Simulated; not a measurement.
# Quasi-harmonic thermodynamics of KI (Fm-3m)

Wanted: α(T), C_P(T) and B(T) of KI in the quasi-harmonic approximation.

Measurements to reproduce:
- volume expansion coefficient 113.7 1e-6/K near room temperature (given in “Descriptors for thermal expansion in solids”, 2017, arXiv:1701.03966)

Program: an electronic-structure code. Level of theory: DFT LDA, scalar-relativistic, plane waves, PAW. Results are calculated unless marked as measured.

### Step 1. The starting structure

Symmetry: Fm-3m, No. 225, cubic system. Conventional cell: a = 7.066 Å, b = 7.066 Å, c = 7.066 Å, α = 90.00°, β = 90.00°, γ = 90.00°. Nearest to K lie 6 I at 3.53 Å. Nearest to I lie 6 K at 3.53 Å. Farther neighbours and most contacts between anions are not listed.

### Step 2. A first coarse run

Before spending time, one coarse run tells the gap and the pressure of the starting cell.

The input, input.yaml:

```yaml
crystal:
  lattice:
    - [0.0, 3.532775, 3.532775]
    - [3.532775, 0.0, 3.532775]
    - [3.532775, 3.532775, 0.0]
  atoms:
    - { symbol: K, position: [0.0, 0.0, 0.0] }
    - { symbol: I, position: [0.5, 0.5, 0.5] }
kpoints:
  mp_grid: { grid: [4, 4, 4] }
hamiltonian:
  xc: lda
scf:
  occupations: { method: gaussian, width: 0.1 }
  lower_state_search: "off"
output:
  forces: true
  stress: true
  eigenvalues: true
```

Started as:

```console
$ dft run input.yaml --threads 4 --pin off --max-ram 16384MiB --backend cpu --events-out ev --progress --plain --runs-dir out
```

Numbers of over 12 decimals in the logs are rounded to 6 here.

What it wrote:

```text
Engine: dft, aarch64-unknown-linux-gnu
Pseudopotentials: kind: paw
Pseudopotential: K, paw, valence charge 9, recommended cutoff 420 eV (normal), K.paw
Pseudopotential: I, paw, valence charge 17, recommended cutoff 420 eV (normal), I.paw
Functional definition: SPW92
  exchange = slater_x
  correlation = pw_c
Crystal: 2 atoms, lattice volume = 88.182 Å³
Basis set: ecut = 420 eV, 1759 PW (Γ)
Bands: 17, of which v1, the nominal top of the filled ones, is band 13 counted from 1 (12 counted from 0)
Symmetry: 48 space group operations
Space group: Fm-3m (ITA 225), of the structure as read, at distance tolerance 4.5e-5 Å
k-points: 8 of 64
Non-local potential: K, projectors of the file, l = 0: 3, l = 1: 2, l = 2: 2
Non-local potential: I, projectors of the file, l = 0: 2, l = 1: 2, l = 2: 2, l = 3: 2
PAW form: soft (Blöchl's): semilocal exchange-correlation on the pseudo side does not see the compensation charge
PAW frozen core: K, regenerated for the run's functional, and the local potential with it (the file was generated under x = pbe(κ = 0.804, μ = 0.219515), c = pbe(β = 0.066725))
PAW frozen core: I, regenerated for the run's functional, and the local potential with it (the file was generated under x = pbe(κ = 0.804, μ = 0.219515), c = pbe(β = 0.066725))
PAW one-centre angular grid: K, 110 points (default); XC on 64 Gauss nodes
PAW one-centre angular grid: I, 590 points (default); XC on 64 Gauss nodes
Initial density: superposition of atomic densities (neutral atoms: chi_scale 0, normalization atom), corrected by the library's trained network
Initial wavefunctions: pseudopotential atomic-orbital guess
Functional: x = slater, c = lda
SCF iter   1: F=—  HF=-8855.058116 eV  |F-HF|=—  |Δ(HF+E_count)|=         —  Δρ=4.31e-3  dr2=7.36e-3  ethr=1.77e-3  ⟨swp⟩=6.4  Hψ=763  notcnv=0
preconditioner: auto → none  [insulator: Δε(μ)=3.589 eV  Ē_g=13.460 eV  σ=0.100 eV  W_gap=1.00  n_scr=14 (ndim 8)  ℏωp=14.8 eV  f_vac=0.139  D(μ)=0.00/eV (n_scr^D=0)  ε∞_Penn≈2.2]
SCF iter   2: F=—  HF=-8855.055429 eV  |F-HF|=—  |Δ(HF+E_count)|=   2.69e-3  Δρ=2.15e-3  dr2=1.72e-3  ethr=2.83e-5  ⟨swp⟩=2.0  Hψ=243  notcnv=0
SCF iter   3: F=—  HF=-8855.055399 eV  |F-HF|=—  |Δ(HF+E_count)|=   2.95e-5  Δρ=6.36e-4  dr2=6.39e-4  ethr=6.60e-6  ⟨swp⟩=2.0  Hψ=240  notcnv=0
SCF iter   4: F=—  HF=-8855.055102 eV  |F-HF|=—  |Δ(HF+E_count)|=   2.97e-4  Δρ=1.40e-4  dr2=2.32e-5  ethr=2.46e-6  ⟨swp⟩=3.0  Hψ=240  notcnv=0
SCF iter   5: F=—  HF=-8855.055087 eV  |F-HF|=—  |Δ(HF+E_count)|=   1.49e-5  Δρ=2.57e-5  dr2=7.37e-7  ethr=8.94e-8  ⟨swp⟩=2.0  Hψ=240  notcnv=0
SCF iter   6: F=-8855.055087 eV  HF=-8855.055087 eV  |F-HF|=4.18e-9  |Δ(HF+E_count)|=   3.67e-7  Δρ=4.17e-6  dr2=8.35e-9  ethr=3.85e-10  ⟨swp⟩=7.2  Hψ=691  notcnv=0
SCF 1 converged in 6 iterations: F = -8855.055087 eV  dr2 = 8.35e-9
  greatest PAW one-centre occupation: 1.000 electrons in one spin orbital (limit 2), on the I atom at site 1 (counted from 0), in its partial waves of l = 2
SCF converged after 6 iterations
Free energy (F): -8855.055087 eV
Harris-Foulkes:  -8855.055087 eV  (|F-HF|=4.18e-9)
Internal energy: -8855.055087 eV  (E = F + TS)
E sigma→0 (E₀):  -8855.055087 eV
Fermi energy:    3.803860 eV
--- Per-component energies (eV) ---
  E_band       = -527.480400
  E_kinetic    = 443.126765
  E_local      = -2837.770020  (includes V_loc(G=0)·N_el)
  E_nonlocal   = -69.792785
  E_hartree    = 1340.208690
  E_xc         = -260.082891
  E_vxc        = -291.967389  (∫ρ·V_xc dr)
  E_paw        = -5403.351261  (= ΣΔE_a)
  E_vpaw       = -451.491452  (= ΣTr[D̂ρ^β])
  E_aug_tail   = 0.000059  (compensation charges beyond the density's cutoff)
  E_ewald      = -2068.432357
  E_core_change = 1.038715  (= ΣΔE_core)
  E_smearing   = -0.000000  (= −TS)
  E_closure    = 0.000000  (closes the sum)
  Σ components = -8855.055087   (vs F -8855.055087, Δ=0.00e0)
--- Forces (eV/Å), atoms counted from 1 ---
  atom   1  K     -0.00000000    -0.00000000     0.00000000
  atom   2  I      0.00000000    -0.00000000    -0.00000000
  max |Σ_I F_I| component: 5.90e-29 eV/Å
--- Stress (GPa, compression-positive) ---
       -1.306057      -0.000000       0.000000
       -0.000000      -1.306057      -0.000000
       -0.000000       0.000000      -1.306057
  P = ⅓ Tr σ = -1.3061 GPa (-13.061 kbar)
--- Band table (eV; the first three rows and the last of 8) ---
  k-point 0: bands = [... 9 lower, -8.6159, 1.9998, 1.9998, 1.9998, 5.6049, 8.3004, 8.3004, 8.3004]
  k-point 1: bands = [... 9 lower, -8.4586, 1.1936, 1.8150, 1.8150, 6.7450, 8.3421, 8.9143, 8.9143]
  k-point 2: bands = [... 9 lower, -8.3140, 0.6162, 1.6482, 1.6482, 7.2494, 9.4415, 9.9806, 9.9806]
  k-point 7: bands = [... 9 lower, -8.4050, 1.2421, 1.2421, 1.3710, 8.2401, 8.2401, 8.3955, 9.9118]
```

Elapsed: 0.37 s, on 4 threads of Arm Neoverse V2, shared host; peak memory 0.31 GiB; 0.94 s of CPU time.

A gap read on the k-mesh alone can miss the band edges.

Numbers from this step:

```yaml
pressure: -1.306 GPa
gap_on_the_k_mesh: 3.605 eV
volume_per_atom: 44.09 Å³/atom
```

The start is under -1.3 GPa at this level and looks like an insulator or semiconductor on this mesh.

### Step 3. Relaxation

Phonons are second derivatives about a minimum, so cell and atoms are relaxed first, inside the symmetry of the start.

input.yaml, the sections that differ from step 2:

```yaml
kpoints:
  mp_grid: { grid: [6, 6, 6] }
scf:
  occupations: { method: gaussian, width: 0.02 }
  lower_state_search: "off"
output:
  forces: true
  stress: true
  eigenvalues: true
  write_density: true
  write_potential: true
  elf: true
  volumetric_format: npy
relax:
  adjacent_minimum: "off"
  f_tol: 0.005
  max_steps: 80
  cell: { stress_tol: 0.05 }
# crystal, hamiltonian: as in step 2
```

What it wrote:

```text
[...]
Crystal: 2 atoms, lattice volume = 88.182 Å³
Basis set: ecut = 420 eV, 1759 PW (Γ)
Bands: 17, of which v1, the nominal top of the filled ones, is band 13 counted from 1 (12 counted from 0)
Symmetry: 48 space group operations
[...]
k-points: 16 of 216
[...]
SCF iter   1: F=—  HF=-8855.059262 eV  |F-HF|=—  |Δ(HF+E_count)|=         —  Δρ=4.31e-3  dr2=7.75e-3  ethr=1.77e-3  ⟨swp⟩=6.9  Hψ=1633  notcnv=0
[...]
SCF iter   6: F=-8855.056220 eV  HF=-8855.056220 eV  |F-HF|=1.46e-10  |Δ(HF+E_count)|=   1.33e-7  Δρ=2.18e-6  dr2=1.11e-9  ethr=3.85e-10  ⟨swp⟩=10.5  Hψ=2045  notcnv=0
SCF 1 converged in 6 iterations: F = -8855.056220 eV  dr2 = 1.11e-9
[...]
relax step   1: F+E_penalty+E_count = -8855.05622008 eV  Δ(F+E_penalty+E_count) = +0.000e0 eV  max|allowed force component| = 2.846e-29 eV/Å  Δτ_max = 0.0000 Å  P = -1.314 GPa  Ω = 88.182 Å³  (6 SCF iters, dr2 threshold 1.00e-7 eV, accepted)
Crystal: 2 atoms, lattice volume = 84.449 Å³
Basis set: ecut = 420 eV, 1639 PW (Γ)
[...]
iter 1 solved again at ethr=1.13e-5 eV; its pass at ethr=3.10e-3 eV (dr2=2.94e-3 eV) is discarded
[...]
SCF iter   5: F=-8855.082313 eV  HF=-8855.082313 eV  |F-HF|=2.07e-8  |Δ(HF+E_count)|=   5.87e-7  Δρ=8.23e-6  dr2=5.23e-8  ethr=7.69e-10  ⟨swp⟩=8.8  Hψ=2106  notcnv=0
SCF 2 converged in 5 iterations: F = -8855.082313 eV  dr2 = 5.23e-8
relax step   2: F+E_penalty+E_count = -8855.08231257 eV  Δ(F+E_penalty+E_count) = -2.609e-2 eV  max|allowed force component| = 2.353e-29 eV/Å  Δτ_max = 0.0000 Å  P = -0.873 GPa  Ω = 84.449 Å³  energy of the carried Pulay correction = +3.668e-4 eV  (5 SCF iters, dr2 threshold 2.00e-7 eV, accepted)
Crystal: 2 atoms, lattice volume = 77.921 Å³
Basis set: ecut = 420 eV, 1471 PW (Γ)
[...]
SCF iter   5: F=-8855.097018 eV  HF=-8855.097018 eV  |F-HF|=4.22e-8  |Δ(HF+E_count)|=   1.60e-6  Δρ=1.40e-5  dr2=1.40e-7  ethr=7.69e-10  ⟨swp⟩=9.3  Hψ=2191  notcnv=0
SCF 3 converged in 5 iterations: F = -8855.097018 eV  dr2 = 1.40e-7
relax step   3: F+E_penalty+E_count = -8855.09701786 eV  Δ(F+E_penalty+E_count) = -1.471e-2 eV  max|allowed force component| = 1.006e-29 eV/Å  Δτ_max = 0.0000 Å  P = +0.279 GPa  Ω = 77.921 Å³  energy of the carried Pulay correction = +1.048e-3 eV  (5 SCF iters, dr2 threshold 2.00e-7 eV, accepted)
[...]
relax step   4: F+E_penalty+E_count = -8855.09796327 eV  Δ(F+E_penalty+E_count) = -9.454e-4 eV  max|allowed force component| = 1.630e-29 eV/Å  Δτ_max = 0.0000 Å  P = -0.035 GPa  Ω = 79.408 Å³  energy of the carried Pulay correction = +8.882e-4 eV  (5 SCF iters, dr2 threshold 1.95e-7 eV, accepted)
[...]
SCF iter   5: F=-8855.097118 eV  HF=-8855.097118 eV  |F-HF|=0.00e0  |Δ(HF+E_count)|=  1.26e-10  Δρ=1.19e-7  dr2=5.05e-12  ethr=1.00e-12  ⟨swp⟩=5.2  Hψ=1517  notcnv=0
SCF 5 converged in 5 iterations: F = -8855.097118 eV  dr2 = 5.05e-12
relax step   5: F+E_penalty+E_count = -8855.09711844 eV  Δ(F+E_penalty+E_count) = +8.448e-4 eV  max|allowed force component| = 1.417e-29 eV/Å  Δτ_max = 0.0000 Å  P = -0.038 GPa  Ω = 79.408 Å³  stress off target by 3.84e-2 GPa  SCF on the basis re-selected at this cell (its energy is not comparable with the rows above)  (5 SCF iters)
basis re-selected at this cell: Δ(F+E_penalty+E_count) = +8.448e-4 eV, ΔP = -0.003 GPa vs the last step (what re-selecting the basis moved, of the pressure what is left beyond the Pulay correction that the steps carried, after the strain that the cell walked since its last selection, with what the two solves' SCF thresholds leave and, on support functions, any second-order correction that the steps lacked; it is no m [...]
SCF converged after 5 iterations
Free energy (F): -8855.097118 eV
[...]
Internal energy: -8855.097118 eV  (E = F + TS)
E sigma→0 (E₀):  -8855.097118 eV
Fermi energy:    4.810176 eV
[...]
--- Stress (GPa, compression-positive) ---
       -0.038388      -0.000000      -0.000000
       -0.000000      -0.038388      -0.000000
       -0.000000      -0.000000      -0.038388
  P = ⅓ Tr σ = -0.0384 GPa (-0.384 kbar)
--- Band table (eV; the first three rows and the last of 16) ---
  k-point 0: bands = [... 9 lower, -7.9116, 2.8787, 2.8787, 2.8787, 6.7415, 9.1180, 9.1180, 9.1180]
  k-point 1: bands = [... 9 lower, -7.7683, 2.3414, 2.7541, 2.7541, 7.4447, 9.0654, 9.4424, 9.4424]
  k-point 2: bands = [... 9 lower, -7.5280, 1.5541, 2.5282, 2.5282, 8.1001, 9.9320, 10.2473, 10.2473]
  k-point 15: bands = [... 9 lower, -7.6210, 1.8190, 2.1883, 2.1888, 8.2396, 9.3052, 10.2348, 11.3240]
--- Relaxed structure (4 steps of the walk, 4 accepted, 1 SCFs on fresh bases) ---
  F+E_penalty+E_count = -8855.09711844 eV   max|allowed force component| = 1.417e-29 eV/Å   (the final SCF, on the basis selected at the relaxed cell)
  cell:  # Å, volume = 79.4081 Å³
    - [0, 3.411496, 3.411496]
    - [3.411496, 0, 3.411496]
    - [3.411496, 3.411496, 0]
  atoms:
    - { symbol: K, position: [0, 0, 0] }
    - { symbol: I, position: [0.5, 0.5, 0.5] }
```

Elapsed: 2.4 s, on 4 threads; peak memory 0.35 GiB.

Step by step:

```tsv
step	energy less that of the first step (eV)	largest force component (eV/Å)	pressure (GPa)	volume (Å³)
1	0.0000	0.0000	-1.31	88.18
2	-0.0261	0.0000	-0.87	84.45
3	-0.0408	0.0000	0.28	77.92
4	-0.0417	0.0000	-0.04	79.41
5*	-0.0409	0.0000	-0.04	79.41
```

Relaxation steps marked * repeat the geometry before them on a plane-wave basis chosen anew for their cell, so energy and pressure can jump there.

The run keeps the 48 symmetry operations that it works with, so distortions that break them were not tested.

```tsv
conventional cell, symmetrised	before	after	change
a (Å)	7.066	6.823	-3.4 %
b (Å)	7.066	6.823	-3.4 %
c (Å)	7.066	6.823	-3.4 %
volume (Å³/atom)	44.09	39.70	-9.9 %
```

The relaxed structure:

```
K I
1.0
     0.00000    3.41150    3.41150
     3.41150    0.00000    3.41150
     3.41150    3.41150    0.00000
K I
1 1
Direct
  0.00000 0.00000 0.00000
  0.50000 0.50000 0.50000
```

This step gave:

```yaml
pressure: -0.03839 GPa
gap_on_the_k_mesh: 3.863 eV
volume_per_atom: 39.70 Å³/atom
```

ELF in the ac plane of the conventional cell at fractional y = 0.000, with atoms of K and I within 0.2 Å of it. It is the smooth field of the valence electrons, not physical close to the nuclei.

Values, 10 rows by 16 columns, each cell a mean:
```
0.81 0.83 0.49 0.09 0.47 0.74 0.61 0.40 0.37 0.54 0.71 0.65 0.16 0.27 0.76 0.82
0.42 0.29 0.09 0.04 0.29 0.64 0.72 0.71 0.70 0.72 0.70 0.44 0.09 0.05 0.22 0.39
0.42 0.40 0.31 0.13 0.06 0.14 0.22 0.26 0.26 0.24 0.17 0.07 0.07 0.24 0.37 0.41
0.66 0.70 0.73 0.53 0.11 0.07 0.36 0.58 0.61 0.47 0.17 0.05 0.35 0.71 0.73 0.67
0.32 0.48 0.69 0.66 0.16 0.31 0.81 0.81 0.75 0.84 0.55 0.10 0.48 0.73 0.58 0.34
0.37 0.54 0.71 0.65 0.16 0.27 0.76 0.82 0.81 0.83 0.49 0.09 0.47 0.74 0.61 0.40
0.70 0.72 0.70 0.44 0.09 0.05 0.22 0.39 0.42 0.29 0.09 0.04 0.29 0.64 0.72 0.71
0.26 0.24 0.17 0.07 0.07 0.24 0.37 0.41 0.42 0.40 0.31 0.13 0.06 0.14 0.22 0.26
0.61 0.47 0.17 0.05 0.35 0.71 0.73 0.67 0.66 0.70 0.73 0.53 0.11 0.07 0.36 0.58
0.75 0.84 0.55 0.10 0.48 0.73 0.58 0.34 0.32 0.48 0.69 0.66 0.16 0.31 0.81 0.81
```
Columns run along a (6.8 Å), rows up along c (6.8 Å), edges of the conventional cell, whose origin can differ from the input's. Atoms in or near the plane, at fractional coordinates: K at (0.00, 0.00), K at (0.50, 0.50), I at (0.50, 0.00), I at (0.00, 0.50).

Valence density in the ac plane of the conventional cell at fractional y = 0.000, with atoms of K and I within 0.2 Å of it. It is the smooth field of the valence electrons, not physical close to the nuclei.

Ten steps, logarithmic in the rise over the least value, from '0' (0 e/Å³) to '9' (17 e/Å³), each cell a mean:
```
6641012479863100256
5420002356642100135
3210001233321000012
0000000112110000000
0000000000000000000
1110000000000000011
3321000122210000123
6531000245531001246
9742101466652001368
9842101467652002369
8632101356642001357
4321000134421001234
2210000011100000122
1100000000000000001
0000000011100000000
1100000122211000001
4310001234432100124
6531012368753100246
7641012489963100356
```
Columns run along a (6.8 Å), rows up along c (6.8 Å), edges of the conventional cell, whose origin can differ from the input's. Atoms in or near the plane, at fractional coordinates: K at (0.00, 0.00), K at (0.50, 0.50), I at (0.50, 0.00), I at (0.00, 0.50).

Electrostatic potential energy in the ac plane of the conventional cell at fractional y = 0.000, with atoms of K and I within 0.2 Å of it. With pseudopotentials it is smooth inside the atoms' cores, unlike the true potential.

Values in eV, 10 rows by 16 columns, each cell a mean:
```
-34 -21  -1   6   7   1 -12  -3   0 -11  -5   6   7   3 -12 -31
 -1   3   6   7   8   7   3  -3  -4   0   6   8   8   7   4   0
  6   7   8   8   8   8   7   6   6   7   8   8   8   8   7   6
 -9  -5   4   8   8   6   2  -5  -7  -1   5   7   8   6  -1  -8
  5  -8  -8   5   6   2 -17 -36 -37 -26  -2   6   6  -1 -12   2
  0 -11  -5   6   7   3 -12 -31 -34 -21  -1   6   7   1 -12  -3
 -4   0   6   8   8   7   4   0  -1   3   6   7   8   7   3  -3
  6   7   8   8   8   8   7   6   6   7   8   8   8   8   7   6
 -7  -1   5   7   8   6  -1  -8  -9  -5   4   8   8   6   2  -5
-37 -26  -2   6   6  -1 -12   2   5  -8  -8   5   6   2 -17 -36
```
Columns run along a (6.8 Å; values clipped at the 3rd and 97th percentile), rows up along c (6.8 Å), edges of the conventional cell, whose origin can differ from the input's. Atoms in or near the plane, at fractional coordinates: K at (0.00, 0.00), K at (0.50, 0.50), I at (0.50, 0.00), I at (0.00, 0.50).

The relaxation ends with a pressure of -0.04 GPa.

### Step 4. A second relaxation

The relaxation is run once more from where the first one ended, as the script does after a large change of volume or of the gap, with mesh and occupations reviewed.

input.yaml, the sections that differ from step 3:

```yaml
crystal:
  lattice:
    - [0.0, 3.4114960207, 3.4114960207]
    - [3.4114960207, 0.0, 3.4114960207]
    - [3.4114960207, 3.4114960207, 0.0]
  atoms:
    - { symbol: K, position: [0.0, 0.0, 0.0] }
    - { symbol: I, position: [0.5, 0.5, 0.5] }
output:
  forces: true
  stress: true
  eigenvalues: true
# kpoints, hamiltonian, scf, relax: as in step 3
```

What it wrote:

```text
[...]
Crystal: 2 atoms, lattice volume = 79.408 Å³
Basis set: ecut = 420 eV, 1471 PW (Γ)
Bands: 17, of which v1, the nominal top of the filled ones, is band 13 counted from 1 (12 counted from 0)
Symmetry: 48 space group operations
[...]
k-points: 16 of 216
[...]
k-point 15: bands = [... 9 lower, -7.6210, 1.8190, 2.1883, 2.1888, 8.2396, 9.3052, 10.2348, 11.3240]
--- Relaxed structure (1 steps of the walk, 1 accepted, 1 SCFs on fresh bases) ---
[...]
cell:  # Å, volume = 79.4081 Å³
    - [0.0, 3.4114960207, 3.4114960207]
    - [3.4114960207, 0.0, 3.4114960207]
    - [3.4114960207, 3.4114960207, 0.0]
  atoms:
    - { symbol: K, position: [0.0, 0.0, 0.0] }
    - { symbol: I, position: [0.5, 0.5, 0.5] }
[key lines of the parts left out:]
SCF converged after 4 iterations
Free energy (F): -8855.097118 eV
Fermi energy:    4.810174 eV
P = ⅓ Tr σ = -0.0384 GPa (-0.384 kbar)
```

Wall time 0.94 s (4 threads); peak memory 0.34 GiB.

Little changed from the start: no atom moved by 0.005 Å and no cell edge by 0.1 %.

### Step 5. Relaxing to small residual forces and stress

The relaxation is repeated with tighter thresholds on force and stress, since phonons are sensitive to what is left; a change of mesh or smearing in the input moves the cell too.

input.yaml, the sections that differ from step 4:

```yaml
kpoints:
  mp_grid: { grid: [8, 8, 8] }
scf:
  occupations: { method: fixed }
  lower_state_search: "off"
relax:
  adjacent_minimum: "off"
  f_tol: 0.001
  max_steps: 60
  cell: { stress_tol: 0.01 }
# crystal, hamiltonian, output: as in step 4
```

What it wrote:

```text
[...]
Crystal: 2 atoms, lattice volume = 79.408 Å³
Basis set: ecut = 420 eV, 1471 PW (Γ)
Bands: 17, of which v1, the nominal top of the filled ones, is band 13 counted from 1 (12 counted from 0)
Symmetry: 48 space group operations
[...]
k-points: 29 of 512
[...]
k-point 28: bands = [... 9 lower, -7.5696, 2.0063, 2.0063, 2.1291, 9.1790, 9.1790, 9.5838, 11.2370]
--- Relaxed structure (3 steps of the walk, 3 accepted, 1 SCFs on fresh bases) ---
[...]
cell:  # Å, volume = 79.2141 Å³
    - [0, 3.408716, 3.408716]
    - [3.408716, 0, 3.408716]
    - [3.408716, 3.408716, 0]
  atoms:
    - { symbol: K, position: [0, 0, 0] }
    - { symbol: I, position: [0.5, 0.5, 0.5] }
[key lines of the parts left out:]
SCF converged after 5 iterations
Free energy (F): -8855.097171 eV
Fermi energy:    2.900636 eV
P = ⅓ Tr σ = 0.0002 GPa (0.002 kbar)
```

Run time: 2.5 s. Hardware: 4 threads; peak memory 0.36 GiB; 8.7 s of CPU time.

Little changed from the start: no atom moved by 0.005 Å and no cell edge by 0.1 %.

Numbers from this step:

| Quantity | Value |
| --- | --- |
| pressure | 2.00e-4 GPa |
| gap on the k-mesh | 3.869 eV |
| volume per atom | 39.61 Å³/atom |

The residual pressure is 2.0e-4 GPa, small enough for phonons.

(Continued in part 2 of 3.)

[Logs are printed without paths, hosts, clocks, repeated set-up lines and the standing remarks that a program may print on its own settings, such as how far it seeks lower states.]

[Hosts, paths, dates, database ids (printed as entryN), source tags and the programs' standing remarks are cut or masked in the printed files.]

[A step with changed settings may run another functional than the one named; its input shows which.]
